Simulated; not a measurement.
# S_i (4-fold void) (−1) in a 54-atom cell of MgS (F-43m), part 2 of 2

Wanted: the geometry of S_i (4-fold void) at charge −1 in MgS (F-43m), and the states that it brings. We take a cell of 54 host atoms with 1 S put in.

Plane-wave PAW DFT, r2SCAN; relaxation and single points of a defect supercell at fixed charge in a uniform background.

So far: The structure; Relaxation, r2SCAN.

## Step 3: Levels and charges at this geometry

Level of this step: plane-wave PAW DFT, r2SCAN; single point of a charged defect supercell on the structure relaxed with r2SCAN; PAW set soft_1.

Defect states can disperse in a cell of this size, so the energy is taken again at a 2×2×2 shifted mesh, on the relaxed structure. This run also reports how far each state near the gap is spread, and the spin density at the nuclei.

The sampling is now a 2×2×2 shifted mesh.

The input, qm1_M1.point/input.yaml:

```yaml
crystal:
  checkpoint: "../qm1_M1.relax.run"
  host: checkpoint
total_charge: -1
basis:
  ecutwfc: 500
  xc_grid: 2
hamiltonian:
  xc: r2scan
  pseudopotentials: { kind: paw, paw: { folder: soft_1 } }
kpoints:
  mp_grid: { grid: [2, 2, 2], shift: [0.5, 0.5, 0.5] }
magnetization:
  spin_polarized: true
  initial_magnetization: 1
  spin_locking: { lock_magnetization: hard }
scf:
  occupations: { method: fermi_dirac, width: 0.01 }
  max_iter: 80
output:
  forces: true
  eigenvalues: true
  charged_corrections:
    epsilon: 4.14
    static_epsilon: 6.73
    defect_position: [0.25, 0.25, 0.916667]
  eigenstates: { localisation: true }
  populations: true
  efg: {}
checkpoint:
  read: "../qm1_M1.relax.run"
  write: "../qm1_M1.point.run"
  compress: false
  write_wavefunctions: false
  write_every: 100000
```

Command:

```bash
$ dft run input.yaml --threads 4 --pin off --max-ram 15073MiB --backend cpu --events-out ev --progress --plain --runs-dir out
```

Numbers of over 12 decimals in the logs are rounded to 6 here.

Log:

```text
[...]
crystal.checkpoint: the structure is that of <dir>, a `relax` run, at its step 8: its result, under r2scan at a charge of -1 e; 55 atoms read, 0 with a starting moment; crystal.structure_sha256 for this input is
[...]
Crystal: 55 atoms, lattice volume = 1226.153 Å³
Basis set: ecut = 500 eV, 30923 PW (Γ), exchange–correlation on 180×180×180 points (8 copies of the dense FFT grid, shifted against one another)
Bands: 275, of which v1, the nominal top of the filled ones, is band 220 counted from 1 (219 counted from 0)
Symmetry: 1 space group operations
[...]
k-points: 4 of 8 (time reversal used)
[...]
Stability of the state it starts from, as read at its close in the collinear treatment: not read, because the mixer in use, unlike msr1, does not test its closes by its own steps (another_mixer); its run was given moments
Starting moments: Σ|m| = 1 μB on 55 of 55 sites; this step starts from the density that it was given
[...]
SCF iter  10: F=-77456.446694 eV  HF=-77456.446694 eV  |F-HF|=9.43e-9  |Δ(HF+E_count)|=   2.95e-8  Δρ=4.85e-7 (↑4.66e-7 ↓4.85e-7)  dr2=1.01e-8  dr2_τ=8.93e-11  dr2_m=1.75e-10  M=1.000 μB ∫|m|=1.177 μB  ethr=5.69e-12  ⟨swp⟩=4.6  Hψ=6062  notcnv=0
SCF 1 converged in 10 iterations: F = -77456.446694 eV  dr2 = 1.01e-8
[...]
this state was not tested for a lower state beside it, because the mixer in use, unlike msr1, does not test its closes by its own steps (another_mixer; see scf.mixing.algorithm and scf.lower_state_search)
SCF converged after 10 iterations
Magnetization: 1.0000 μB (220.0000 up, 219.0000 down)
Absolute magnetization: 1.1731 μB (∫|ρ↑−ρ↓|, with the PAW one-centre terms)
[...]
Per-site moments (μB) at R_I (Å): [(0.00010078, 0.977932), (-0.000368505, 0.974500), (0.000121391, 0.974500), [... 52 left out ...]
Free energy (F): -77456.446694 eV
[...]
Internal energy: -77456.446694 eV  (E = F + TS)
E sigma→0 (E₀):  -77456.446694 eV
Fermi energy:    5.054869 (↑ 5.973106, ↓ 4.927196) eV
[...]
--- Forces (eV/Å), atoms counted from 1 ---
  atom   1  Mg     0.00716010     0.00808146     0.01094383
  atom   2  S     -0.02387088    -0.01717741    -0.02420342
  [... 4 atoms left out ...]
  atom   7  Mg    -0.01489647     0.00850632     0.00861135
  atom   8  S      0.03599812     0.00589625     0.01541375
  [... 10 atoms left out ...]
  atom  19  Mg     0.01179356    -0.00417609     0.01042331
  atom  20  S      0.01178506     0.01386473     0.00836412
  [... 3 atoms left out ...]
  atom  24  S     -0.06491063    -0.01588732    -0.02571198
  atom  25  Mg    -0.00718232     0.01430329     0.01081498
  [... 3 atoms left out ...]
  atom  29  Mg     0.01209158     0.00808055    -0.00277818
  atom  30  S      0.01412770     0.00865635     0.00643585
  [... 24 atoms left out ...]
  atom  55  S      0.00720111    -0.01057054    -0.00994380
  max |Σ_I F_I| component: 1.34e-2 eV/Å
--- PAW observables at the nuclei: V_zz in 10²¹ V/m², potentials from the cell's mean, atoms counted from 1 ---
  [... 2 lines on atoms farther from the defect left out ...]
  atom   2  S  V_zz =    -3.535236   η = 0.2314   by run symmetry: allowed
            electrostatic potential = -1631.068418 V   contact ρ = 19864.524297 e/Å³   contact ρ_s (e/Å³): all electrons -0.036579, valence -0.035937
  [... 8 lines on atoms farther from the defect left out ...]
  atom   7  Mg V_zz =    -1.602605   η = 0.7022   by run symmetry: allowed
[...]
atom   8  S  V_zz =    +2.549752   η = 0.1050   by run symmetry: allowed
[...]
atom  19  Mg V_zz =    -1.964703   η = 0.7085   by run symmetry: allowed
[...]
atom  20  S  V_zz =    -3.481077   η = 0.2341   by run symmetry: allowed
[...]
atom  24  S  V_zz =    +5.165893   η = 0.0310   by run symmetry: allowed
[...]
atom  25  Mg V_zz =    -1.661819   η = 0.6575   by run symmetry: allowed
[...]
atom  29  Mg V_zz =    -1.957176   η = 0.7010   by run symmetry: allowed
[...]
atom  30  S  V_zz =    -3.489257   η = 0.2340   by run symmetry: allowed
[...]
atom  55  S  V_zz =   +19.387922   η = 0.0062   by run symmetry: allowed
[...]
--- Charged-cell corrections in eV (Makov–Payne, q = -1.000 e, ε = 4.140 of the electrons, 6.730 with the ions) ---
[...]
E_corr1          = +0.469295  (monopole, q²α_M/2εL)
  F Makov-Payne    = n/a  (the rows are of the electrons' constant alone; dft place-levels tells what screens the charge)
[...]
--- Band table (eV; the first three rows and the last of 8) ---
[...]
[... further k-points left out ...]
--- Löwdin populations: 55 sites ---
  site symbol       q [e]    m [muB]
     0     Mg      8.5671     0.0001
     1      S      7.3257     0.0007
  [... 4 atoms left out ...]
     6     Mg      8.5507    -0.0026
     7      S      7.2239     0.1541
  [... 10 atoms left out ...]
    18     Mg      8.5488    -0.0027
    19      S      7.3262     0.0005
  [... 3 atoms left out ...]
    23      S      7.1597     0.2424
    24     Mg      8.5506    -0.0026
  [... 3 atoms left out ...]
    28     Mg      8.5487    -0.0027
    29      S      7.3263     0.0005
  [... 24 atoms left out ...]
    54      S      6.9861     0.5499
  spilling = 0.007521 (of n_electrons = 439.000000)
```

The job ended after 7.1 min (4 threads of Arm Neoverse V1, shared host; peak memory 8.4 GiB).

Under r2SCAN at a 2×2×2 shifted mesh the largest force component on this structure is 0.06 eV/Å.

From eigenstates.tsv, first k-point; energies on the run's zero. The participation number counts the atoms that a state is spread over, of 55; bands count from 0.

| spin | band | energy (eV) | occupation | participation | largest share on | share |
| --- | --- | --- | --- | --- | --- | --- |
| down | 213 | 2.892 | 1.00 | 14.5 | S8 | 0.15 |
| down | 214 | 2.935 | 1.00 | 11.7 | S20 | 0.14 |
| down | 215 | 3.005 | 1.00 | 15.5 | S2 | 0.13 |
| down | 216 | 3.036 | 1.00 | 19.9 | S32 | 0.08 |
| down | 217 | 4.141 | 1.00 | 5.1 | S55 | 0.39 |
| down | 218 | 4.193 | 1.00 | 5.8 | S55 | 0.36 |
| down | 219 | 5.569 | 0.00 | 4.0 | S55 | 0.42 |
| down | 220 | 7.411 | 0.00 | 52.0 | Mg5 | 0.03 |
| down | 221 | 7.895 | 0.00 | 48.7 | Mg5 | 0.03 |
| down | 222 | 7.905 | 0.00 | 46.2 | Mg5 | 0.04 |
| down | 223 | 7.923 | 0.00 | 49.6 | Mg5 | 0.04 |
| up | 214 | 2.934 | 1.00 | 11.6 | S20 | 0.14 |
| up | 215 | 2.986 | 1.00 | 14.1 | S12 | 0.14 |
| up | 216 | 3.023 | 1.00 | 19.7 | S2 | 0.09 |
| up | 217 | 4.011 | 1.00 | 5.5 | S55 | 0.37 |
| up | 218 | 4.075 | 1.00 | 6.2 | S55 | 0.33 |
| up | 219 | 4.498 | 1.00 | 4.3 | S55 | 0.37 |
| up | 220 | 7.404 | 0.00 | 52.0 | Mg5 | 0.03 |
| up | 221 | 7.886 | 0.00 | 49.4 | Mg5 | 0.03 |
| up | 222 | 7.900 | 0.00 | 45.2 | Mg5 | 0.04 |
| up | 223 | 7.922 | 0.00 | 49.6 | Mg5 | 0.04 |
| up | 224 | 8.276 | 0.00 | 49.2 | Mg43 | 0.04 |

Under r2SCAN at the first k-point of a 2×2×2 shifted mesh, the highest filled state is spin up, spread over 4 of 55 atoms, and the lowest empty one, 1.07 eV above it, is spin down, spread over 4 of 55 atoms.

Löwdin populations of the atoms near the centre, and their excess over far atoms of the same element, which can also hold differences between inequivalent host sites (the log counts sites from 0):

| atom | distance from the centre (Å) | electrons | excess |
| --- | --- | --- | --- |
| S55 | 0.09 | 6.986 | -0.338 |
| Mg25 | 2.36 | 8.551 | -0.017 |
| Mg7 | 2.38 | 8.551 | -0.017 |
| Mg19 | 2.43 | 8.549 | -0.019 |
| Mg29 | 2.44 | 8.549 | -0.019 |
| S8 | 2.82 | 7.224 | -0.100 |
| S24 | 2.84 | 7.160 | -0.164 |
| S20 | 3.15 | 7.326 | 0.002 |

The largest moments in the atoms' spheres: S55 0.37, S24 0.17, S8 0.11, Mg41 0.00, Mg23 0.00, S40 0.00 μB.

Isotropic hyperfine couplings from the contact spin densities (Fermi contact term with core polarisation, no dipolar part), the largest:

| atom | isotope | distance from the centre (Å) | contact spin density (e/Å³) | A (MHz) |
| --- | --- | --- | --- | --- |
| S24 | 33S | 2.84 | 1.95 | 99.3 |
| S8 | 33S | 2.82 | 1.40 | 71.3 |
| S55 | 33S | 0.09 | 0.772 | 39.3 |
| Mg41 | 25Mg | 4.63 | 0.0589 | -2.4 |
| Mg23 | 25Mg | 4.62 | 0.0557 | -2.3 |
| Mg9 | 25Mg | 4.62 | 0.0491 | -2.0 |
| Mg13 | 25Mg | 4.62 | 0.0483 | -2.0 |
| S40 | 33S | 6.25 | 0.0384 | 2.0 |
| S54 | 33S | 6.25 | 0.0380 | 1.9 |
| S22 | 33S | 6.25 | 0.0377 | 1.9 |

From the caveats of place-levels on the r2SCAN run of this state at a 2×2×2 shifted mesh, each cut to its opening words:

- charge −1 (1 μB): flagged: stability check not made

## Step 4: What came out

```json
{
  "charge": "−1",
  "total moment": "1.00 μB, locked in the input",
  "energy gained in the first finished relaxation of this state as set up": "2.09 eV, from the start as set up",
  "largest displacement from the places given at the start": "0.32 Å",
  "neighbours of S55": "Mg 2.40, Mg 2.40, Mg 2.41, Mg 2.42, S 2.75, S 2.90 Å",
  "highest filled state at the first k-point": "spin up, spread over 4 of 55 atoms",
  "lowest empty state at the first k-point": "1.07 eV above it, spin down, spread over 4 of 55 atoms",
  "largest moment in an atom's sphere": "0.37 μB on S55",
  "largest contact hyperfine coupling": "99 MHz (33S, S24)"
}
```

At charge −1 the cell relaxes by 2.09 eV from its start (a figure that depends in part on that start) in its first finished relaxation; after the last one (r2SCAN) atoms stand up to 0.32 Å from the places given at the start; at the first k-point the highest filled state is spread over 4 of 55 atoms and the lowest empty one lies 1.07 eV above it. place-levels (r2SCAN) holds charge −1 at 1 μB, and puts (0/−1) at 3.66 eV (no change of the lowest state) and (−1/−2) at 2.98 eV (no change of the lowest state) above the valence top, with a gap of 4.14 eV. The energy fell by 2.095 eV from the randomly displaced start; against the sites as typed, S2 ends farthest off, by 0.32 Å, once the mean shift is taken out. Against a neutral run at the same places, place-levels reads the difference in charge as narrow (1.52 Å where it is widest against the cell, wide from 1.70 Å); the carrier so read can be that of either run. Limits: r2SCAN makes the gap too small and tends to spread out bound carriers.

[Logs are printed without paths, hosts, clocks, repeated set-up lines and the standing remarks that a program may print on its own settings, such as how far it seeks lower states.]

[Hosts, paths, dates, database ids (printed as entryN), source tags and the programs' standing remarks are cut or masked in the printed files.]

[A defect's name tells the site on which it was built; relaxed atoms can leave that site.]

[For some hosts the program warned that the k-mesh of the response run may be too coarse for force constants and the static dielectric constant; such warnings are not shown here.]
